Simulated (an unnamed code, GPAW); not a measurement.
**Optical response of a layer of WSO (model structure)**

Aim: how much light one layer of WSO (model structure) absorbs, and at which energies. The cell was made here by substitution or stacking, whether or not such a phase is known. The cell is first relaxed with the unnamed code.

Method: DFT, PBE, plane-wave PAW (GPAW data sets), scalar-relativistic, RPA, optical limit, in GPAW 26.7.0.

Most raw output is cut from this account.

### 1. Set-up

The cell holds 3 atoms: 1 W, 1 S and 1 O. Cell: a = 2.880 Å, b = 2.880 Å, c = 29.460 Å, α = 90.0°, β = 90.0°, γ = 120.0°. The S of the upper face replaced by O in a single layer of WS2. Vacuum lies along c. The height across the vacuum is the one that the program set for its solve, not the one typed.

### 2. Relaxation

Spectra hang on bond lengths, so the cell is first brought to its minimum.

This step: DFT, PBE, plane-wave PAW, default files, scalar-relativistic, relaxation (unnamed code).

input.yaml reads:

```yaml
crystal:
  lattice:
    - [2.8799516066, 2.9e-09, 0.0]
    - [-1.4399758058, 2.4941112515, 0.0]
    - [0.0, 0.0, 19.125]
  atoms:
    - { symbol: W, position: [0.0, 0.0, 0.5] }
    - { symbol: S, position: [0.3333333333, 0.6666666667, 0.42600938] }
    - { symbol: O, position: [0.3333333333, 0.6666666667, 0.57399062] }
  periodic: [true, true, false]
kpoints:
  mp_grid: { grid: [9, 9, 1] }
scf:
  occupations: { method: fermi_dirac, width: 0.05 }
hamiltonian:
  xc: pbe
output:
  forces: true
  stress: true
relax:
  f_tol: 0.02
  max_steps: 50
  cell: {}
```

The run is started by

```bash
dft run input.yaml --threads 1 --pin off --max-ram 4096MiB --backend cpu --events-out ev --progress --plain --runs-dir out
```

Elapsed: 41 s, on 1 thread of Arm Neoverse V1, shared host; peak memory 0.38 GiB.

With the open boundary the program solves in a cell lengthened to 29.5 Å along the normal; volumes below are of that cell.

The steps of the relaxation:

```
step  energy less that of the first step (eV)  largest force component (eV/Å)  volume (Å³)
   1                                   0.0000                         11.2222       211.61
   2                                  -1.4683                          1.6132       232.78
   3                                  -1.5335                          0.1429       229.39
   4                                  -1.5338                          0.0105       230.18
   5                                  -1.5339                          0.0064       230.00
  6*                                  -1.5456                          0.0072       230.00
   7                                  -1.5455                          0.0006       230.41
  8*                                  -1.5457                          0.0006       230.41
```

Relaxation steps marked * repeat the geometry before them on a plane-wave basis chosen anew for their cell, so energy and pressure can jump there.

Forces are held to the 6 operations that the run works with; a distortion that breaks them can't arise in this run.

```csv
cell as run,before,after,change
a (Å),2.880,3.005,+4.3 %
b (Å),2.880,3.005,+4.3 %
```

The atoms that moved most (Å, along periodic axes as changes of fractional coordinates times the final cell, across vacuum about the mean position):

```csv
atom,dx,dy,dz,length
W1,0.000,0.000,0.156,0.156
O3,0.000,0.000,-0.093,0.093
S2,0.000,0.000,-0.063,0.063
```

The relaxed structure:

```
W S O
1.0
     3.00516    0.00000    0.00000
    -1.50258    2.60254    0.00000
     0.00000    0.00000   29.46028
W S O
1 1 1
Cartesian
  0.0000 0.0000 9.7189
  0.0000 1.7350 8.0840
  0.0000 1.7350 10.8846
```

The relaxation ends with a largest force component of 6.5e-4 eV/Å.

### 3. Ground state

The self-consistent density comes first; it also tells whether there is a gap, which decides the occupations and the need for a Drude term.

This step: DFT, PBE, plane-wave PAW (GPAW data sets), scalar-relativistic, ground state (GPAW 26.7.0).

The cell differs from the one that the last finished run ended in (c 29.460 → 19.125 Å).

gs.py reads:

```python
from ase import Atoms
from ase.dft.bandgap import bandgap
from gpaw import GPAW, PW, FermiDirac

atoms = Atoms(['W', 'S', 'O'],
              cell=[[3.005156519214, 0.000000003001, 0.000000000000],
                    [-1.502578262206, 2.602541886487, 0.000000000000],
                    [0.000000000000, 0.000000000000, 19.125000000000]],
              scaled_positions=[[0.000000000000, 0.000000000000, 0.512263274100],
                                [0.333333333333, 0.666666666667, 0.426780474600],
                                [0.333333333333, 0.666666666667, 0.573219525400]],
              pbc=[True, True, False])
atoms.calc = GPAW(mode=PW(500), xc='PBE', kpts={'size': (9, 9, 1), 'gamma': True},
                  occupations=FermiDirac(0.05), maxiter=150, txt='gs.txt')
print('energy (eV)', atoms.get_potential_energy())
print('Fermi level (eV)', atoms.calc.get_fermi_level())
print('valence electrons', atoms.calc.get_number_of_electrons())
print('gap (eV)', bandgap(atoms.calc, output=None)[0])
print('direct gap (eV)', bandgap(atoms.calc, direct=True, output=None)[0])
atoms.calc.write('gs.gpw')
```

The run is started by

```bash
OMP_NUM_THREADS=1 python gs.py
```

Read-outs, printed or worked out from the files:

| Property | Result |
| --- | --- |
| energy | -24.31 eV |
| Fermi energy | -0.6570 eV |
| gap on the k-mesh | 1.546 eV |
| direct gap on the mesh | 2.327 eV |
| electrons | 26 |

There is a gap, 1.55 eV on this mesh (points off the mesh can give less), so no carriers' term is needed.

### 4. Bands for the response

The response needs many more empty bands than the density does.

This step: DFT, PBE, plane-wave PAW (GPAW data sets), scalar-relativistic, bands at fixed density (GPAW 26.7.0).

nscf.py reads:

```python
from ase.dft.bandgap import bandgap
from gpaw import GPAW, FermiDirac

calc = GPAW('gs.gpw').fixed_density(kpts={'size': (24, 24, 1), 'gamma': True}, nbands=50, convergence={'bands': 44},
                                    occupations=FermiDirac(0.001), txt='nscf.txt')
print('gap (eV)', bandgap(calc, output=None)[0])
print('direct gap (eV)', bandgap(calc, direct=True, output=None)[0])
print('top band over the Fermi level (eV)', min(calc.get_eigenvalues(kpt=k)[43] for k in range(len(calc.get_ibz_k_points()))) - calc.get_fermi_level())
calc.write('full.gpw', mode='all')
```

The run is started by

```bash
OMP_NUM_THREADS=1 python nscf.py
```

Read-outs, printed or worked out from the files:

- direct gap on the mesh: 2.320 eV

### 5. Dielectric function, RPA

Transitions between filled and empty bands, summed over the zone, give the optical response, so mesh, band count and broadening shape it.

The induced potential is part of this response.

This step: DFT, PBE, plane-wave PAW (GPAW data sets), scalar-relativistic, RPA, optical limit (GPAW 26.7.0).

df.py reads:

```python
from gpaw.response.df import DielectricFunction

df = DielectricFunction('full.gpw', frequencies={'type': 'nonlinear', 'domega0': 0.03, 'omega2': 8},
                        ecut=50,
                        eta=0.2,
                        nbands=44,
                        truncation='2D',
                        txt='df.txt')
for direction in ['x', 'z']:
    df.get_polarizability(xc='RPA', direction=direction, filename=f'df_{direction}.csv')
```

The run is started by

```bash
OMP_NUM_THREADS=1 python df.py
```

Read-outs, printed or worked out from the files:

```
static polarisability along x : 4.490 Å
strongest absorbance peak     : 4.983 eV
peak absorbance               : 17.42 %
```

Values under the direct gap are tails of Lorentzian lines. Table of absorbance of the free sheet, E ∥ x by photon energy; read off at these points:

```csv
photon energy (eV),"absorbance of the free sheet, E ∥ x (%)"
0.00,0
0.50,0.0186
1.00,0.0870
1.50,0.270
2.00,0.955
2.50,5.12
3.00,8.78
3.43,11.0
3.50,10.8
4.00,10.0
4.50,12.3
5.00,17.4
5.50,13.4
6.00,13.0
6.50,11.2
7.00,9.87
7.50,11.5
8.00,11.4
8.50,12.9
9.00,11.4
9.50,8.97
10.00,8.37
10.50,9.06
11.00,7.75
11.50,8.21
12.00,7.82
12.50,7.98
13.00,5.72
13.50,5.38
14.00,6.04
14.50,5.51
15.00,5.18
15.50,5.42
16.00,5.58
16.50,5.12
17.00,4.96
17.50,4.75
```

Values under the direct gap are tails of Lorentzian lines. Table of Im polarisability per area by photon energy; read off at these points:

```csv
photon energy (eV),E ∥ x (Å),E ∥ z (Å)
0.00,0,0
0.50,0.0583,2.0e-4
1.00,0.137,4.1e-4
1.50,0.284,6.5e-4
2.00,0.758,9.8e-4
2.50,3.40,0.00171
3.00,5.06,0.00250
3.38,5.74,0.00366
3.50,5.43,0.00427
4.00,4.39,0.00709
4.50,4.90,0.0102
5.00,6.68,0.0265
5.50,4.45,0.0191
6.00,3.95,0.0207
6.50,3.05,0.0210
7.00,2.47,0.0231
7.50,2.73,0.0340
8.00,2.53,0.0428
8.50,2.76,0.0519
9.00,2.27,0.0531
9.50,1.64,0.0625
10.00,1.44,0.0775
10.50,1.50,0.0766
11.00,1.20,0.0711
11.50,1.23,0.0615
12.00,1.11,0.0836
12.50,1.09,0.111
13.00,0.735,0.122
13.50,0.663,0.135
14.00,0.723,0.127
14.50,0.633,0.132
15.00,0.573,0.126
15.50,0.581,0.144
16.00,0.581,0.156
16.50,0.514,0.172
17.00,0.483,0.168
17.50,0.448,0.174
```

The Re polarisability per area by photon energy:

```
photon energy (eV)  E ∥ x (Å)  E ∥ z (Å)
               0.0       4.49      0.307
               0.5       4.56      0.307
               1.0       4.79      0.308
               1.5       5.28      0.309
               2.0       6.31      0.311
               2.5       7.11      0.314
               3.0       5.35      0.317
               3.5       2.96      0.322
               4.0       3.24      0.326
               4.5       2.36      0.332
               5.0      0.733      0.331
               5.5     -0.583      0.329
               6.0     -0.681      0.332
               6.5     -0.951      0.339
               7.0     -0.492      0.348
               7.5     -0.381      0.355
               8.0     -0.568      0.359
               8.5     -0.839      0.357
               9.0      -1.36      0.360
               9.5      -1.28      0.369
              10.0     -0.962      0.367
              10.5      -1.03      0.358
              11.0     -0.958      0.357
              11.5     -0.841      0.380
              12.0     -0.937      0.403
              12.5     -0.993      0.395
              13.0     -0.958      0.400
              13.5     -0.735      0.381
              14.0     -0.712      0.377
              14.5     -0.702      0.387
              15.0     -0.658      0.397
              15.5     -0.560      0.413
              16.0     -0.620      0.412
              16.5     -0.598      0.408
              17.0     -0.575      0.413
              17.5     -0.544      0.434
```

The most distinct maxima of the absorbance of the free sheet, E ∥ x lie at 4.98 and 8.52 eV, the highest at 4.98 eV. 

### 6. Outcome

| Quantity | Value |
| --- | --- |
| static polarisability along x | 4.49 Å |
| strongest absorbance peak | 4.98 eV |
| peak absorbance | 17.4 % |

**Reading.** At this level (PBE, RPA) the WSO sheet has a static in-plane polarisability of 4.49 Å and absorbs 2.3 % of green light at normal incidence. In the base run the highest peak of the absorbance is 17.4 % of normally incident light, at 4.98 eV (E ∥ x, up to 18 eV). On the mesh the gap is 1.55 eV and the least direct gap 2.32 eV, so on this mesh the band edges lie at different points. Excitons and phonon-assisted transitions are missing; PBE gaps are as a rule too small, which pulls the onset down and the polarisability up. Spin-orbit coupling is left out although heavy atoms are present. The sum runs over mesh points, so small or evenly spaced maxima can still be ripples of the mesh. The curves end at 18 eV, about where the summed bands run out. GPAW gives the polarisability directly, with the Coulomb interaction cut off across the sheet. In this version of GPAW the matrix elements of the optical limit are incomplete, which can lower ε − 1 by up to a tenth where first-row anions or d states rule, and shift it by more in d metals.

[Machine, clock and banner lines and Python warnings are left out of the logs.]

[Logs are printed without paths, hosts, clocks, repeated set-up lines and the standing remarks that a program may print on its own settings, such as how far it seeks lower states.]

[Hosts, paths, dates, database ids (printed as entryN), source tags and the programs' standing remarks are cut or masked in the printed files.]
